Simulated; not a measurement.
# The substitutional impurity Be_Zn in ZnO (P6_3mc) at charge −1, part 2 of 2

Aim: the structure, spin and electronic states of Be_Zn in ZnO (P6_3mc) with charge −1. The model is a cell of 72 host atoms with 1 Zn taken out and 1 Be put in.

Plane-wave PAW DFT, r2SCAN; relaxation and single points of a defect supercell at fixed charge in a uniform background.

So far: Starting point; Relaxing the atoms, r2SCAN.

**3. Levels and charges at this geometry**

Level of this step: plane-wave PAW DFT, r2SCAN; single point of a charged defect supercell on the structure relaxed with r2SCAN; PAW set soft_1.

Defect states can disperse in a cell of this size, so the energy is taken again at a 2×2×2 shifted mesh, on the relaxed structure. This run also reports how far each state near the gap is spread, and the spin density at the nuclei.

The sampling is now a 2×2×2 shifted mesh.

Contents of qm1_M1.point/input.yaml:

```yaml
crystal:
  checkpoint: "../qm1_M1.relax.run"
  host: checkpoint
total_charge: -1
basis:
  ecutwfc: 500
  xc_grid: 2
hamiltonian:
  xc: r2scan
  pseudopotentials: { kind: paw, paw: { folder: soft_1 } }
kpoints:
  mp_grid: { grid: [2, 2, 2], shift: [0.5, 0.5, 0.5] }
magnetization:
  spin_polarized: true
  initial_magnetization: 1
  spin_locking: { lock_magnetization: hard }
scf:
  occupations: { method: fermi_dirac, width: 0.01 }
  max_iter: 60
output:
  forces: true
  eigenvalues: true
  charged_corrections:
    epsilon: [5.3, 5.3, 5.34]
    static_epsilon: [10.07, 10.07, 10.93]
    defect_position: [0.444444, 0.555556, 0.500209]
  eigenstates: { localisation: true }
  populations: true
  efg: {}
  band_densities: [{ bands: [v1, v1] }, { bands: [c1, c1] }]
  write_density: true
  write_potential: true
  volumetric_format: npy
checkpoint:
  read: "../qm1_M1.relax.run"
  write: "../qm1_M1.point.run"
  compress: false
  write_wavefunctions: false
  write_every: 100000
```

Command:

```console
> dft run input.yaml --threads 4 --pin off --max-ram 15073MiB --backend cpu --events-out ev --progress --plain --runs-dir out
```

Numbers of over 12 decimals in the logs are rounded to 6 here.

Log:

```text
[...]
crystal.checkpoint: the structure is that of <dir>, a `relax` run, at its step 6: its result, under r2scan at a charge of -1 e; 72 atoms read, 0 with a starting moment; crystal.structure_sha256 for this input is
[...]
Crystal: 72 atoms, lattice volume = 850.248 Å³
Basis set: ecut = 500 eV, 21561 PW (Γ), exchange–correlation on 144×144×160 points (8 copies of the dense FFT grid, shifted against one another)
Bands: 392, of which v1, the nominal top of the filled ones, is band 320 counted from 1 (319 counted from 0)
Symmetry: 1 space group operations
[...]
k-points: 4 of 8 (time reversal used)
[...]
Stability of the state it starts from, as read at its close in the collinear treatment: not read, because the mixer in use, unlike msr1, does not test its closes by its own steps (another_mixer); its run was given moments
Starting moments: Σ|m| = 1 μB on 72 of 72 sites; this step starts from the density that it was given
[...]
SCF iter   9: F=-136978.213874 eV  HF=-136978.213874 eV  |F-HF|=2.21e-9  |Δ(HF+E_count)|=   1.70e-8  Δρ=1.38e-6 (↑1.38e-6 ↓1.37e-6)  dr2=3.85e-8  dr2_τ=4.95e-10  dr2_m=4.60e-10  M=1.000 μB ∫|m|=1.029 μB  ethr=1.32e-11  ⟨swp⟩=6.5  Hψ=15664  notcnv=0
SCF 1 converged in 9 iterations: F = -136978.213874 eV  dr2 = 3.85e-8
[...]
this state was not tested for a lower state beside it, because the mixer in use, unlike msr1, does not test its closes by its own steps (another_mixer; see scf.mixing.algorithm and scf.lower_state_search)
SCF converged after 9 iterations
Magnetization: 1.0000 μB (320.0000 up, 319.0000 down)
Absolute magnetization: 1.0413 μB (∫|ρ↑−ρ↓|, with the PAW one-centre terms)
[...]
Per-site moments (μB) at R_I (Å): [(0.00205428, 0.813228), (0.0021481, 0.814678), (0.00979216, 0.813315), [... 69 left out ...]
Free energy (F): -136978.213874 eV
[...]
Internal energy: -136978.213874 eV  (E = F + TS)
E sigma→0 (E₀):  -136978.213874 eV
Fermi energy:    9.045440 (↑ 9.696705, ↓ 7.713927) eV
[...]
--- Forces (eV/Å), atoms counted from 1 ---
  atom   1  Zn    -0.00432325     0.00412904     0.00599340
  atom   2  Zn     0.01053582    -0.00076432     0.00136740
  [... 6 atoms left out ...]
  atom   9  Zn    -0.00279392     0.01029448     0.00642931
  [... 1 atom left out ...]
  atom  11  O     -0.00477436    -0.02484103     0.01610122
  [... 1 atom left out ...]
  atom  13  Zn    -0.00316348     0.00808880    -0.00047620
  [... 19 atoms left out ...]
  atom  33  Zn    -0.01357803     0.00614846    -0.00029270
  [... 1 atom left out ...]
  atom  35  O     -0.00942230     0.00556193     0.00098127
  [... 2 atoms left out ...]
  atom  38  Be    -0.00694856     0.00902842    -0.00416878
  [... 1 atom left out ...]
  atom  40  O      0.00234738    -0.00903583    -0.02544984
  atom  41  Zn    -0.01047671    -0.00312660     0.00218629
  [... 1 atom left out ...]
  atom  43  O      0.01961845     0.01931119     0.00540933
  [... 1 atom left out ...]
  atom  45  Zn    -0.00854701     0.00130305     0.00856844
  [... 27 atoms left out ...]
  max |Σ_I F_I| component: 1.32e-2 eV/Å
--- PAW observables at the nuclei: V_zz in 10²¹ V/m², potentials from the cell's mean, atoms counted from 1 ---
  [... 16 lines on atoms farther from the defect left out ...]
  atom   9  Zn V_zz =    -1.094038   η = 0.1462   by run symmetry: allowed
            electrostatic potential = -3945.494518 V   contact ρ = 169866.236765 e/Å³   contact ρ_s (e/Å³): all electrons +0.731292, valence +0.733073
  [... 2 lines on atoms farther from the defect left out ...]
  atom  11  O  V_zz =    +0.620322   η = 0.2404   by run symmetry: allowed
[...]
atom  13  Zn V_zz =    +1.372866   η = 0.1562   by run symmetry: allowed
[...]
atom  33  Zn V_zz =    -1.044304   η = 0.2393   by run symmetry: allowed
[...]
atom  35  O  V_zz =    +0.693927   η = 0.1017   by run symmetry: allowed
[...]
atom  38  Be V_zz =    -0.026815   η = 0.1510   by run symmetry: allowed
[...]
atom  40  O  V_zz =    +0.336713   η = 0.3091   by run symmetry: allowed
[...]
atom  41  Zn V_zz =    -1.099342   η = 0.1331   by run symmetry: allowed
[...]
atom  43  O  V_zz =    +0.634662   η = 0.2406   by run symmetry: allowed
[...]
atom  45  Zn V_zz =    +1.392175   η = 0.1429   by run symmetry: allowed
[...]
F Makov-Payne    = n/a  (the rows are of the electrons' constant alone; dft place-levels tells what screens the charge)
[...]
--- Band table (eV; the first three rows and the last of 8) ---
[...]
[... further k-points left out ...]
--- Löwdin populations: 72 sites ---
  site symbol       q [e]    m [muB]
     0     Zn     10.5399     0.0170
     1     Zn     10.5407     0.0175
  [... 6 atoms left out ...]
     8     Zn     10.5443     0.0168
  [... 1 atom left out ...]
    10      O      7.3146     0.0123
  [... 1 atom left out ...]
    12     Zn     10.5383     0.0142
  [... 19 atoms left out ...]
    32     Zn     10.5447     0.0171
  [... 1 atom left out ...]
    34      O      7.3145     0.0123
  [... 2 atoms left out ...]
    37     Be      0.4450     0.0055
  [... 1 atom left out ...]
    39      O      7.3232     0.0111
    40     Zn     10.5445     0.0169
  [... 1 atom left out ...]
    42      O      7.3144     0.0123
  [... 1 atom left out ...]
    44     Zn     10.5382     0.0142
  [... 27 atoms left out ...]
  spilling = 0.009463 (of n_electrons = 639.000000)
--- Band densities, each state counted as filled ---
  window                                       electrons  max residual (eV)  cut levels
  bands: [v1, v1]                    1.000000 + 1.000000             1.5e-4           0
  bands: [c1, c1]                    1.000000 + 1.000000             1.8e-4           0
```

Elapsed: 8.3 min, on 4 threads of Arm Neoverse V1, shared host; peak memory 8.2 GiB.

Under r2SCAN at a 2×2×2 shifted mesh the largest force component on this structure is 0.03 eV/Å.

States next to the filling edge at the first k-point, on the run's own zero (eigenstates.tsv). The participation number counts the atoms that a state is spread over, of 72; bands count from 0.

```
spin  band  energy (eV)  occupation  participation  largest share on  share
down   313        6.276        1.00           56.7               O72   0.04
down   314        6.298        1.00           53.9               O31   0.04
down   315        6.320        1.00           58.0               O32   0.03
down   316        6.355        1.00           52.8               O39   0.05
down   317        6.458        1.00           60.0               O72   0.03
down   318        6.538        1.00           59.2               O56   0.03
down   319        9.361        0.00           70.7               O51   0.02
down   320       10.192        0.00           59.0               O27   0.03
down   321       10.272        0.00           58.6               O39   0.03
down   322       10.528        0.00           68.5               O55   0.02
down   323       11.114        0.00           57.4               O23   0.03
  up   314        6.280        1.00           54.1               O31   0.04
  up   315        6.302        1.00           57.9               O32   0.03
  up   316        6.337        1.00           52.8               O39   0.05
  up   317        6.441        1.00           60.1               O72   0.03
  up   318        6.521        1.00           59.3               O56   0.03
  up   319        9.318        1.00           70.6               O51   0.02
  up   320       10.149        0.00           59.0               O27   0.03
  up   321       10.230        0.00           58.6               O39   0.03
  up   322       10.487        0.00           68.5               O55   0.02
  up   323       11.073        0.00           57.4               O23   0.03
  up   324       11.152        0.00           57.2               O39   0.02
```

Löwdin populations of the atoms near the centre, and their excess over far atoms of the same element, which can also hold differences between inequivalent host sites (the log counts sites from 0):

```
atom  distance from the centre (Å)  electrons  excess
Be38                          0.02      0.445       -
 O11                          1.70      7.315  -0.006
 O43                          1.71      7.314  -0.006
 O40                          1.71      7.323   0.003
 O35                          1.72      7.315  -0.006
 Zn9                          3.12     10.544   0.005
Zn13                          3.12     10.538  -0.001
Zn45                          3.12     10.538  -0.001
```

The atoms' spheres hold 0.44 of the 1 μB, none over 0.02 μB.

Contact couplings A = (2/3) μ0 ge μB gN μN ρs / (2S h), for each element's most abundant magnetic isotope:

```
atom  isotope  distance from the centre (Å)  contact spin density (e/Å³)  A (MHz)
 O51      17O                          4.97                        0.535    -48.1
 O27      17O                          4.97                        0.515    -46.3
 O59      17O                          4.97                        0.515    -46.2
 O68      17O                          4.55                        0.489    -44.0
  O4      17O                          4.54                        0.489    -43.9
 O52      17O                          6.46                        0.489    -43.9
 O60      17O                          4.55                        0.482    -43.3
 O28      17O                          4.55                        0.482    -43.3
 O44      17O                          4.54                        0.472    -42.4
 O12      17O                          4.54                        0.472    -42.4
```

Spin density in the ac plane at fractional y = 0.556, through the centre, with atoms of Zn and O and Be within 0.45 Å of it.

Ten even steps from '0' (-0.16 × 1e-2 e/Å³) to '9' (2.44 × 1e-2 e/Å³), each cell a mean:
```
000000000000000000000000000
001110000001110000001110000
001110000001110000001110000
000000000011111100000001100
100000111100001111100000111
000100111100000111000100111
014520011002410011013520011
015730000016940000015730000
001210000002310000001210000
000000000000000000000000000
110001100000000000110011100
110001000000000000000001000
000000000000000000000001000
011110000000000000011110000
011110000000000000011110000
111111100000000001111111111
100001111100000111100001111
000100111000000111000100111
014620011013420011014620011
015730000016830000015730010
001110000001210000001100010
100000111000000011100000111
110001111110001111110011111
100001100100001000100001000
```
Columns run along a (9.7 Å), rows up along c (10.4 Å). Atoms in or near the plane, at fractional coordinates: Zn at (0.11, 0.00), O at (0.11, 0.19), Zn at (0.12, 0.50), O at (0.11, 0.69), Zn at (0.45, 0.00), O at (0.45, 0.19), Be at (0.45, 0.50), O at (0.45, 0.66), Zn at (0.78, 0.00), O at (0.77, 0.19), Zn at (0.77, 0.50), O at (0.78, 0.69).

Valence density in the ac plane at fractional y = 0.556, through the centre, with atoms of Zn and O and Be within 0.45 Å of it. It is the smooth field of the valence electrons, not physical close to the nuclei.

Ten steps, logarithmic in the rise over the least value, from '0' (0 e/Å³) to '9' (29 e/Å³), each cell a mean:
```
137862111137862111137852111
112321111112321111112321111
000000011000000011000000010
000000000000000000000000000
000000000000000000000000000
112321111111110111112321111
135652111124432111135642111
146652100136652100146652100
024431000135652000124431000
012210000013321000012210000
024541000001110000125531000
138973111100001111159962100
137862122210011221147852111
112321122110001221113321111
000000011000000110000000010
000000000000000000000000000
000000011000000010000000000
112321111112321111123321111
135652111135642111135642111
136652100136652100146652100
024431000024531000124431000
012210000012210000012210000
024531000024531000024531000
148972100138972100148962100
```
Columns run along a (9.7 Å), rows up along c (10.4 Å). Atoms in or near the plane, at fractional coordinates: Zn at (0.11, 0.00), O at (0.11, 0.19), Zn at (0.12, 0.50), O at (0.11, 0.69), Zn at (0.45, 0.00), O at (0.45, 0.19), Be at (0.45, 0.50), O at (0.45, 0.66), Zn at (0.78, 0.00), O at (0.77, 0.19), Zn at (0.77, 0.50), O at (0.78, 0.69).

Electrostatic potential energy in the ac plane at fractional y = 0.556, through the centre, with atoms of Zn and O and Be within 0.45 Å of it. With pseudopotentials it is smooth inside the atoms' cores, unlike the true potential.

Ten even steps from '0' (-49 eV) to '9' (11 eV), each cell a mean:
```
841016999840016999840026999
986568999985568999985579999
999999999999999999999999999
999999999999999999999999999
999999999999999999999999999
998899878999999878998899878
974359988996579888974358988
963248999972248999963148999
996579999973259999996579999
998889999998789999998899999
973237999986579999862258999
840005999973248999720016999
951015999974368999830027999
986468999998889999975579999
999999999999999999999999999
999999999999999999999999999
999999988999999989999999999
998789878998899878998799888
974248988974358988973259988
973148999972148999962248999
996579999996579999996589999
998789999998889999998789999
963247999963248999963248999
830005999830015999830016999
```
Columns run along a (9.7 Å; values clipped at the 3rd and 97th percentile), rows up along c (10.4 Å). Atoms in or near the plane, at fractional coordinates: Zn at (0.11, 0.00), O at (0.11, 0.19), Zn at (0.12, 0.50), O at (0.11, 0.69), Zn at (0.45, 0.00), O at (0.45, 0.19), Be at (0.45, 0.50), O at (0.45, 0.66), Zn at (0.78, 0.00), O at (0.77, 0.19), Zn at (0.77, 0.50), O at (0.78, 0.69).

From the caveats of place-levels on the r2SCAN run of this state at a 2×2×2 shifted mesh, each cut to its opening words:

- charge −1 (1 μB): it parts from the run at its places by a charge that spreads by about 3.5 Å along one vector (1.5 Å or more is wide), by its potential at epsilon [5.3, 5.3, [...]
- charge −1 (1 μB): a band-filling correction moves a carrier to the host's band edge, which changes its energy by -1.148 eV
- charge −1 (1 μB): its displacements don't fall off away from the defect: farther atoms stand 0.018 Å off the host's places
- charge −1 (1 μB): its moments are held at its close (magnetization.spin_locking), by a field of 0.273 eV a Bohr magneton, and its energy and levels are of the state that this [...]
- charge −1 (1 μB): flagged: stability check not made

**4. Summary of results**

```
charge                                                                 : −1
total moment                                                           : 1.00 μB, locked in the input
energy gained in the first finished relaxation of this state as set up : 2.61 eV, from the randomly displaced start
largest displacement from the ideal sites                              : 0.26 Å
neighbours of Be38                                                     : O 1.69, O 1.71, O 1.71, O 1.72, Zn 3.10, Zn 3.10, Zn 3.10, Zn 3.14, Zn 3.14, Zn 3.14 Å
move of Be38 off its site                                              : 0.02 Å
states at the filling edge                                             : highest filled above lowest empty
```

At charge −1 the cell relaxes by 2.61 eV from its start (a figure that depends in part on that start) in its first finished relaxation; after the last one (r2SCAN) atoms stand up to 0.26 Å from the ideal sites. place-levels (r2SCAN) holds charge −1 at 1 μB, and puts (0/−1) at 1.26 eV (with band filling) above the valence top, with a gap of 1.23 eV. The energy fell by 2.606 eV from the randomly displaced start; against the sites as typed, O43 ends farthest off, by 0.26 Å, once the mean shift is taken out. Against a neutral run at the same places, place-levels reads the difference in charge as wide (3.52 Å where it is widest against the cell, wide from 1.46 Å); the carrier so read can be that of either run. Under r2SCAN at a 2×2×2 shifted mesh, the highest filled level lies above the lowest empty one, over k-points or spin channels, under a smearing of 0.01 eV. Under r2SCAN at a 2×2×2 shifted mesh, the place-levels run that reads this state adds a band-filling term of -1.15 eV, which it does where it finds carriers beyond a band edge of the host. Under r2SCAN the spin or a carrier reads as spread out; as far as it is, those hyperfine couplings shrink as the cell grows and aren't those of a centre alone. What this leaves open: r2SCAN makes the gap too small and tends to spread out bound carriers.

[Logs are printed without paths, hosts, clocks, repeated set-up lines and the standing remarks that a program may print on its own settings, such as how far it seeks lower states.]

[Hosts, paths, dates, database ids (printed as entryN), source tags and the programs' standing remarks are cut or masked in the printed files.]

[A defect's name tells the site on which it was built; relaxed atoms can leave that site.]

[For some hosts the program warned that the k-mesh of the response run may be too coarse for force constants and the static dielectric constant; such warnings are not shown here.]
